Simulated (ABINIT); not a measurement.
**KF (Pm-3m): G0W0 in ABINIT against the bands in the self-energy**

How does the gap of KF (Pm-3m) converge in the bands in the self-energy?

Program: ABINIT 10.8.3. Level of theory: LDA and many-body steps on it, plane waves. Results are calculated unless marked as measured.

## (1) The starting structure

The structure is cubic, space group Pm-3m (No. 221). Conventional cell: a = 3.259 Å, b = 3.259 Å, c = 3.259 Å, α = 90.00°, β = 90.00°, γ = 90.00°. Nearest to K lie 8 F at 2.82 Å. F has 8 K at 2.82 Å nearest. Farther neighbours and most contacts between anions are not listed.

As a file:

```cif
data_structure
_symmetry_space_group_name_H-M 'Pm-3m'
_symmetry_Int_Tables_number 221
_cell_length_a 3.2590
_cell_length_b 3.2590
_cell_length_c 3.2590
_cell_angle_alpha 90.000
_cell_angle_beta 90.000
_cell_angle_gamma 90.000
_cell_volume 34.61
loop_
_atom_site_label
_atom_site_type_symbol
_atom_site_symmetry_multiplicity
_atom_site_Wyckoff_symbol
_atom_site_fract_x
_atom_site_fract_y
_atom_site_fract_z
_atom_site_occupancy
K1 K 1 a 0.00000 0.00000 0.00000 1
F1 F 1 b 0.50000 0.50000 0.50000 1
```

The cell and positions are those that the Materials Project relaxed with its own functionals (PBE, PBE+U or r2SCAN), kept fixed. This is not the form that KF usually takes at ambient conditions.

## (2) Screening, 4×4×4 mesh, 86 bands, screening to 176.9 eV

This step: ABINIT 10.8.3; RPA screening on LDA, plane waves, norm-conserving pseudopotentials.

The RPA dielectric matrix is built and inverted for each q.

run.abi reads:

```
acell 3*1.0 Angstrom
rprim 
  3.258955000000 0.000000000000 0.000000000000
  0.000000000000 3.258955000000 0.000000000000
  0.000000000000 0.000000000000 3.258955000000
ntypat 2
znucl 19 9
natom 2
typat 1 2
xred 
  0.000000000000 0.000000000000 0.000000000000
  0.500000000000 0.500000000000 0.500000000000
pp_dirpath "pseudos"
pseudos "K.upf, F.upf"
ecut 36
ngkpt 4 4 4
nshiftk 1
shiftk 0 0 0
kptopt 1
chksymbreak 0
istwfk *1
occopt 1
irdwfk 1
optdriver 3
nband 86
ecuteps 6.5
inclvkb 2
awtr 1
symchi 1
indata_prefix "in"
outdata_prefix "out"
tmpdata_prefix "tmp"
```

Started as:

```
$ OMP_NUM_THREADS=1 mpirun -n 4 abinit run.abi > log
```

The program printed:

```text
.Version 10.8.3 of ABINIT. v10.8.2 released Aug 2026.

 Symmetries : space group Pm -3 m (#221); Bravais cP (primitive cubic)
[... echo of the input left out ...]
== DATASET  1 ==================================================================
-   mpi_nproc: 4, omp_nthreads: 1 (-1 if OMP is not activated)

--- !DatasetInfo
iteration_state: {dtset: 1, }
dimensions: {natom: 2, nkpt: 10, mband: 86, nsppol: 1, nspinor: 1, nspden: 1, mpw: 2469, }
cutoff_energies: {ecut:  36.0, pawecutdg:  -1.0, }
electrons: {nelect:   1.60000000E+01, charge:   0.00000000E+00, occopt:   1.00000000E+00, tsmear:   1.00000000E-02, }

 SCREENING: Calculation of the susceptibility and dielectric matrices

 Based on a program developped by R.W. Godby, V. Olevano, G. Onida, and L. Reining.
 Incorporated in ABINIT by V. Olevano, G.-M. Rignanese, and M. Torrent.
.Using double precision arithmetic ; gwpc =  8

[... cell and pseudopotentials left out ...]
--------------------------------------------------------------------------------

 ==== K-mesh for the wavefunctions ====
 Number of points in the irreducible wedge :    10
[... list of points left out ...]
 Together with 48 symmetry operations and time-reversal symmetry
 yields    64 points in the full Brillouin Zone.

 ==== Q-mesh for the screening function ====
 Number of points in the irreducible wedge :    10
[... list of points left out ...]
 Together with 48 symmetry operations and time-reversal symmetry
 yields    64 points in the full Brillouin Zone.

 setmesh: FFT mesh size selected  =    24x   24x   24
          total number of points  =        13824

 vcoul_init : cutoff-mode = AUXILIARY_FUNCTION
 q-points for optical limit:   1
     1)      0.000010    0.000020    0.000030

- screening: taking advantage of time-reversal symmetry
- Maximum band index for partially occupied states nbvw = 8
- Remaining bands to be divided among processors   nbcw = 78
- Number of bands treated by each node ~19

 Number of electrons calculated from density =   16.0000; Expected =   16.0000
 average of density, n =  0.068500
 r_s =    1.5161
 omega_plasma =   25.2464 [eV]

 calculating chi0 at frequencies [eV] :
  1    0.000000E+00    0.000000E+00
  2    0.000000E+00    2.524642E+01

--------------------------------------------------------------------------------
  q-point number  1        q = ( 0.000000, 0.000000, 0.000000) [r.l.u.]
--------------------------------------------------------------------------------
[... chi0 elements left out ...]
 For q-point:  0.000010 0.000020 0.000030
  dielectric constant =   2.1027
  dielectric constant without local fields =   2.3162

  Average fulfillment of the sum rule on Im[epsilon] for q-point    1 :     64.80  [%]
[... wings left out ...]
  q-point number  2        q = ( 0.250000, 0.000000, 0.000000) [r.l.u.]
--------------------------------------------------------------------------------
[... chi0 elements left out ...]
  Average fulfillment of the sum rule on Im[epsilon] for q-point    2 :     75.32  [%]

 [... 8 further q-points ...]
```

The job ended after 12 s (4 MPI ranks of Arm Neoverse V2, shared host; peak memory 0.58 GiB; 48 s of CPU time).

This step gave:

| Item | Value |
| --- | --- |
| ε∞ with local fields, on this mesh, along the program's q direction | 2.103 |
| the same without local fields | 2.316 |
| plasma frequency | 25.25 eV |
| plane waves in the screening matrix | 179 |

Local fields lower ε∞ by 9 %. On a Γ-centred mesh this coarse the value itself is usually too large, while a short band sum pulls it down.

## (3) 16 bands

This step: G0W0 on LDA, plane waves, norm-conserving pseudopotentials.

Changes to run.abi since step 2:

```diff
@@ -23,8 +23,17 @@
 irdwfk 1
-optdriver 3
-nband 86
+optdriver 4
+nband 16
+gwcalctyp 0
+ecutsigx 36
+symsigma 1
+nkptgw 2
+kptgw 
+  0.5000000000 0.5000000000 0.0000000000
+  0.0000000000 0.0000000000 0.0000000000
+bdgw 
+  6 10
+  6 11
 ecuteps 6.5
-inclvkb 2
-awtr 1
-symchi 1
+irdscr 1
+ppmodel 1
 indata_prefix "in"
```

The program printed:

```text
.Version 10.8.3 of ABINIT. v10.8.2 released Aug 2026.

 Symmetries : space group Pm -3 m (#221); Bravais cP (primitive cubic)
[... echo of the input left out ...]
== DATASET  1 ==================================================================
-   mpi_nproc: 4, omp_nthreads: 1 (-1 if OMP is not activated)

--- !DatasetInfo
iteration_state: {dtset: 1, }
dimensions: {natom: 2, nkpt: 10, mband: 16, nsppol: 1, nspinor: 1, nspden: 1, mpw: 2469, }
cutoff_energies: {ecut:  36.0, pawecutdg:  -1.0, }
electrons: {nelect:   1.60000000E+01, charge:   0.00000000E+00, occopt:   1.00000000E+00, tsmear:   1.00000000E-02, }

 SIGMA: Calculation of the GW corrections

 Based on a program developped by R.W. Godby, V. Olevano, G. Onida, and L. Reining.
 Incorporated in ABINIT by V. Olevano, G.-M. Rignanese, and M. Torrent.
.Using double precision arithmetic ; gwpc =  8

[... cell and pseudopotentials left out ...]
--------------------------------------------------------------------------------

 ==== K-mesh for the wavefunctions ====
 Number of points in the irreducible wedge :    10
[... list of points left out ...]
 Together with 48 symmetry operations and time-reversal symmetry
 yields    64 points in the full Brillouin Zone.

 ==== Q-mesh for screening function ====
 Number of points in the irreducible wedge :    10
[... list of points left out ...]
 Together with 48 symmetry operations and time-reversal symmetry
 yields    64 points in the full Brillouin Zone.

 vcoul_init : cutoff-mode = AUXILIARY_FUNCTION
 q-points for optical limit:   1
     1)      0.000010    0.000020    0.000030
 setmesh: FFT mesh size selected  =    36x   36x   36
          total number of points  =        46656

 Number of electrons calculated from density =   16.0000; Expected =   16.0000
 average of density, n =  0.068500
 r_s =    1.5161
 omega_plasma =   25.2464 [eV]

 === KS Band Gaps ===
  >>>> For spin  1
   Minimum direct gap =   5.9874 [eV], located at k-point      :   0.0000  0.0000  0.0000
   Fundamental gap    =   5.9367 [eV], Top of valence bands at :   0.5000  0.5000  0.0000
                                       Bottom of conduction at :   0.0000  0.0000  0.0000
 SIGMA fundamental parameters:
 PLASMON POLE MODEL  1
 number of plane-waves for SigmaX                 2469
 number of plane-waves for SigmaC and W            179
 number of plane-waves for wavefunctions          2469
 number of bands                                    16
 number of independent spin polarizations            1
 number of spinorial components                      1
 number of k-points in IBZ                          10
 number of q-points in IBZ                          10
 number of symmetry operations                      48
 number of k-points in BZ                           64
 number of q-points in BZ                           64
 number of frequencies for dSigma/dE                 9
 frequency step for dSigma/dE [eV]                0.25
 number of omega for Sigma on real axis              0
 max omega for Sigma on real axis  [eV]           0.00
 zcut for avoiding poles [eV]                     0.10

 EPSILON^-1 parameters (SCR file):
 dimension of the eps^-1 matrix on file            179
 dimension of the eps^-1 matrix used               179
 number of plane-waves for wavefunctions          2469
 number of bands                                    86
 number of q-points in IBZ                          10
 number of frequencies                               2
 number of real frequencies                          1
 number of imag frequencies                          1

 matrix elements of self-energy operator (all in [eV])

 Perturbative Calculation

--- !SelfEnergy_ee
iteration_state: {dtset: 1, }
kpoint     : [   0.500,    0.500,    0.000, ]
spin       : 1
KS_gap     :    8.292
QP_gap     :   13.104
Delta_QP_KS:    4.812
data: !SigmaeeData |
     Band     E0 <VxcDFT>   SigX SigC(E0)      Z dSigC/dE  Sig(E)    E-E0       E
        6   0.146 -20.671 -28.402   5.808   0.812  -0.231 -22.234  -1.563  -1.417
        7   0.146 -20.671 -28.402   5.808   0.812  -0.231 -22.234  -1.563  -1.417
        8   0.768 -21.873 -29.688   6.076   0.809  -0.236 -23.280  -1.408  -0.640
        9   9.060 -11.169  -5.336  -2.049   0.899  -0.112  -7.766   3.404  12.464
       10   9.526 -10.662  -4.631  -2.231   0.900  -0.112  -7.244   3.418  12.944

--- !SelfEnergy_ee
iteration_state: {dtset: 1, }
kpoint     : [   0.000,    0.000,    0.000, ]
spin       : 1
KS_gap     :    5.987
QP_gap     :    9.872
Delta_QP_KS:    3.884
data: !SigmaeeData |
     Band     E0 <VxcDFT>   SigX SigC(E0)      Z dSigC/dE  Sig(E)    E-E0       E
        6   0.717 -21.747 -29.513   6.020   0.810  -0.234 -23.162  -1.415  -0.698
        7   0.717 -21.747 -29.513   6.020   0.810  -0.234 -23.162  -1.415  -0.698
        8   0.717 -21.747 -29.513   6.020   0.810  -0.234 -23.162  -1.415  -0.698
        9   6.705 -10.046  -4.987  -2.305   0.896  -0.116  -7.577   2.469   9.174
       10   8.882 -10.760  -4.750  -2.181   0.900  -0.112  -7.316   3.444  12.326
       11   8.882 -10.760  -4.750  -2.181   0.900  -0.112  -7.316   3.444  12.326

== END DATASET(S) ==============================================================
================================================================================

 -outvars: echo values of variables after computation  --------
           etotal      0.0000000000E+00
            nband          16
             nkpt          10
          spgroup         221
 [... the other variables as echoed above ...]

 Calculation completed.
```

Wall time 2.9 s (4 MPI ranks); peak memory 0.15 GiB; 11 s of CPU time.

Numbers from this step:

```
G0W0 gap on the points computed              : 9.814 eV
starting gap on the mesh                     : 5.937 eV
k of the valence top                         : 0.5, 0.5, 0
k of the conduction bottom                   : 0, 0, 0
Z at the valence top                         : 0.809
Z at the conduction bottom                   : 0.896
least direct G0W0 gap on the computed points : 9.872 eV
```

## (4) 27 bands

The self-energy is evaluated for the states that the input lists, and the levels follow from it, in one-shot runs by the linearised quasiparticle equation.

Changes to run.abi since step 3:

```diff
@@ -24,3 +24,3 @@
 optdriver 4
-nband 16
+nband 27
 gwcalctyp 0
```

The program printed:

```text
.Version 10.8.3 of ABINIT. v10.8.2 released Aug 2026.

 Symmetries : space group Pm -3 m (#221); Bravais cP (primitive cubic)
[... echo of the input left out ...]
== DATASET  1 ==================================================================
-   mpi_nproc: 4, omp_nthreads: 1 (-1 if OMP is not activated)

--- !DatasetInfo
iteration_state: {dtset: 1, }
dimensions: {natom: 2, nkpt: 10, mband: 27, nsppol: 1, nspinor: 1, nspden: 1, mpw: 2469, }
cutoff_energies: {ecut:  36.0, pawecutdg:  -1.0, }
electrons: {nelect:   1.60000000E+01, charge:   0.00000000E+00, occopt:   1.00000000E+00, tsmear:   1.00000000E-02, }

 SIGMA: Calculation of the GW corrections

 Based on a program developped by R.W. Godby, V. Olevano, G. Onida, and L. Reining.
 Incorporated in ABINIT by V. Olevano, G.-M. Rignanese, and M. Torrent.
.Using double precision arithmetic ; gwpc =  8

[... cell and pseudopotentials left out ...]
--------------------------------------------------------------------------------

 ==== K-mesh for the wavefunctions ====
 Number of points in the irreducible wedge :    10
[... list of points left out ...]
 Together with 48 symmetry operations and time-reversal symmetry
 yields    64 points in the full Brillouin Zone.

 ==== Q-mesh for screening function ====
 Number of points in the irreducible wedge :    10
[... list of points left out ...]
 Together with 48 symmetry operations and time-reversal symmetry
 yields    64 points in the full Brillouin Zone.

 vcoul_init : cutoff-mode = AUXILIARY_FUNCTION
 q-points for optical limit:   1
     1)      0.000010    0.000020    0.000030
 setmesh: FFT mesh size selected  =    36x   36x   36
          total number of points  =        46656

 Number of electrons calculated from density =   16.0000; Expected =   16.0000
[...]
number of omega for Sigma on real axis              0
 max omega for Sigma on real axis  [eV]           0.00
 zcut for avoiding poles [eV]                     0.10

 EPSILON^-1 parameters (SCR file):
 dimension of the eps^-1 matrix on file            179
 dimension of the eps^-1 matrix used               179
 number of plane-waves for wavefunctions          2469
 number of bands                                    86
 number of q-points in IBZ                          10
 number of frequencies                               2
 number of real frequencies                          1
 number of imag frequencies                          1

 matrix elements of self-energy operator (all in [eV])

 Perturbative Calculation

--- !SelfEnergy_ee
iteration_state: {dtset: 1, }
kpoint     : [   0.500,    0.500,    0.000, ]
spin       : 1
KS_gap     :    8.292
QP_gap     :   12.855
Delta_QP_KS:    4.563
data: !SigmaeeData |
     Band     E0 <VxcDFT>   SigX SigC(E0)      Z dSigC/dE  Sig(E)    E-E0       E
        6   0.146 -20.671 -28.402   5.397   0.808  -0.237 -22.557  -1.887  -1.741
        7   0.146 -20.671 -28.402   5.397   0.808  -0.237 -22.557  -1.887  -1.741
        8   0.768 -21.873 -29.688   5.678   0.805  -0.242 -23.594  -1.721  -0.953
[...]
--- !SelfEnergy_ee
iteration_state: {dtset: 1, }
kpoint     : [   0.000,    0.000,    0.000, ]
spin       : 1
KS_gap     :    5.987
QP_gap     :    9.762
Delta_QP_KS:    3.774
data: !SigmaeeData |
     Band     E0 <VxcDFT>   SigX SigC(E0)      Z dSigC/dE  Sig(E)    E-E0       E
[...]
10   8.882 -10.760  -4.750  -2.674   0.892  -0.122  -7.785   2.975  11.857
       11   8.882 -10.760  -4.750  -2.674   0.892  -0.122  -7.785   2.975  11.857

== END DATASET(S) ==============================================================
================================================================================

 -outvars: echo values of variables after computation  --------
           etotal      0.0000000000E+00
            nband          27
             nkpt          10
          spgroup         221
 [... the other variables as echoed above ...]

 Calculation completed.
```

Elapsed: 3.5 s, on 4 MPI ranks; peak memory 0.53 GiB.

This step gave:

```
G0W0 gap on the points computed              : 9.696 eV
starting gap on the mesh                     : 5.937 eV
k of the valence top                         : 0.5, 0.5, 0
k of the conduction bottom                   : 0, 0, 0
Z at the valence top                         : 0.805
Z at the conduction bottom                   : 0.889
least direct G0W0 gap on the computed points : 9.761 eV
```

The gap on the mesh goes from 5.94 eV to 9.70 eV, a correction of +3.76 eV.

## (5) 54 bands

Changes to run.abi since step 4:

```diff
@@ -24,3 +24,3 @@
 optdriver 4
-nband 27
+nband 54
 gwcalctyp 0
```

The program printed:

```text
.Version 10.8.3 of ABINIT. v10.8.2 released Aug 2026.

 Symmetries : space group Pm -3 m (#221); Bravais cP (primitive cubic)
[... echo of the input left out ...]
== DATASET  1 ==================================================================
-   mpi_nproc: 4, omp_nthreads: 1 (-1 if OMP is not activated)

--- !DatasetInfo
iteration_state: {dtset: 1, }
dimensions: {natom: 2, nkpt: 10, mband: 54, nsppol: 1, nspinor: 1, nspden: 1, mpw: 2469, }
cutoff_energies: {ecut:  36.0, pawecutdg:  -1.0, }
[...]
Band     E0 <VxcDFT>   SigX SigC(E0)      Z dSigC/dE  Sig(E)    E-E0       E
[...]
10   8.882 -10.760  -4.750  -3.043   0.888  -0.127  -8.126   2.633  11.515
       11   8.882 -10.760  -4.750  -3.043   0.888  -0.127  -8.126   2.633  11.515

== END DATASET(S) ==============================================================
================================================================================

 -outvars: echo values of variables after computation  --------
           etotal      0.0000000000E+00
            nband          54
             nkpt          10
          spgroup         221
 [... the other variables as echoed above ...]

 Calculation completed.
```

Elapsed: 4.9 s, on 4 MPI ranks; peak memory 0.54 GiB.

Numbers from this step:

| Property | Result |
| --- | --- |
| G0W0 gap on the points computed | 9.792 eV |
| starting gap on the mesh | 5.937 eV |
| k of the valence top | 0.5, 0.5, 0 |
| k of the conduction bottom | 0, 0, 0 |
| least direct G0W0 gap on the computed points | 9.857 eV |

Against the run before, the gap moves by +0.096 eV.

## (6) 86 bands

Changes to run.abi since step 5:

```diff
@@ -24,3 +24,3 @@
 optdriver 4
-nband 54
+nband 86
 gwcalctyp 0
```

The program printed:

```text
.Version 10.8.3 of ABINIT. v10.8.2 released Aug 2026.

 Symmetries : space group Pm -3 m (#221); Bravais cP (primitive cubic)
[... echo of the input left out ...]
== DATASET  1 ==================================================================
-   mpi_nproc: 4, omp_nthreads: 1 (-1 if OMP is not activated)

--- !DatasetInfo
iteration_state: {dtset: 1, }
dimensions: {natom: 2, nkpt: 10, mband: 86, nsppol: 1, nspinor: 1, nspden: 1, mpw: 2469, }
cutoff_energies: {ecut:  36.0, pawecutdg:  -1.0, }
[...]
Band     E0 <VxcDFT>   SigX SigC(E0)      Z dSigC/dE  Sig(E)    E-E0       E
[...]
10   8.882 -10.760  -4.750  -3.182   0.887  -0.128  -8.253   2.507  11.389
       11   8.882 -10.760  -4.750  -3.182   0.887  -0.128  -8.253   2.507  11.389

== END DATASET(S) ==============================================================
================================================================================

 -outvars: echo values of variables after computation  --------
           etotal      0.0000000000E+00
            nband          86
             nkpt          10
          spgroup         221
 [... the other variables as echoed above ...]

 Calculation completed.
```

It took 6.5 s on 4 MPI ranks; peak memory 0.61 GiB.

Numbers from this step:

```yaml
g0w0_gap_on_the_points_computed: 9.883 eV
starting_gap_on_the_mesh: 5.937 eV
k_of_the_valence_top: 0.5, 0.5, 0
k_of_the_conduction_bottom: 0, 0, 0
least_direct_g0w0_gap_on_the_computed_points: 9.948 eV
```

Against the run before, the gap moves by +0.091 eV.

## (7) The runs together

Times are wall times on 4 MPI ranks of Arm Neoverse V2, shared host, good to a factor of about two. A run's time includes the screening step that it read.

```csv
run,mesh,bands,screening cutoff (eV),DFT gap (eV),gap on the mesh (eV),direct (eV),ε∞ used,time
16 bands,4×4×4,16,176.9,5.937,9.814,9.872,2.10,15 s
27 bands,4×4×4,27,176.9,5.937,9.696,9.761,2.10,16 s
54 bands,4×4×4,54,176.9,5.937,9.792,9.857,2.10,17 s
86 bands,4×4×4,86,176.9,5.937,9.883,9.948,2.10,19 s
```

## (8) What came out

| Quantity | Value |
| --- | --- |
| 16 bands | 9.814 eV |
| 27 bands | 9.696 eV |
| 54 bands | 9.792 eV |
| 86 bands | 9.883 eV |
| known limits | not at the basis limit; coarse k mesh |

**Reading.** The setting moved: bands in the self-energy. From 16 bands to 86 bands the gap moves by +0.07 eV, not steadily: it passes through 9.70 eV. The last step still moves it by +0.091 eV. Bands and screening cutoff are coupled, so a series along one setting does not show full convergence. Bands and cutoff are finite, so the gap is not at the basis limit. The miss can reach some tenths of an eV and take either sign; the mesh is an error of its own. In the G0W0 runs levels were corrected at 2 k points alone, so a gap called «on the mesh» is the least over those, and an edge elsewhere would be missed. The 4×4×4 mesh is coarse for this cell, which bears on the long-range parts of exchange and screening.

[Paths, hosts, dates, memory and timing lines, banners, echoed tables and standing remarks are left out of the program output.]

[Logs are printed without paths, hosts, clocks, repeated set-up lines and the standing remarks that a program may print on its own settings, such as how far it seeks lower states.]

[Runs of the session that timed out or met a known fault of the program may be left out.]

[Hosts, paths, dates, database ids (printed as entryN), source tags and the programs' standing remarks are cut or masked in the printed files.]

[G0W0 gaps are taken among the corrected bands and points alone; a level outside them can change the order at an edge.]

[Where the unnamed code stands beside ABINIT at settings called matched, ABINIT's density can come from a denser mesh and the files from another edition; pairs whose starting gaps differed by over 0.03 eV were left out, so agreement reads better than it is.]
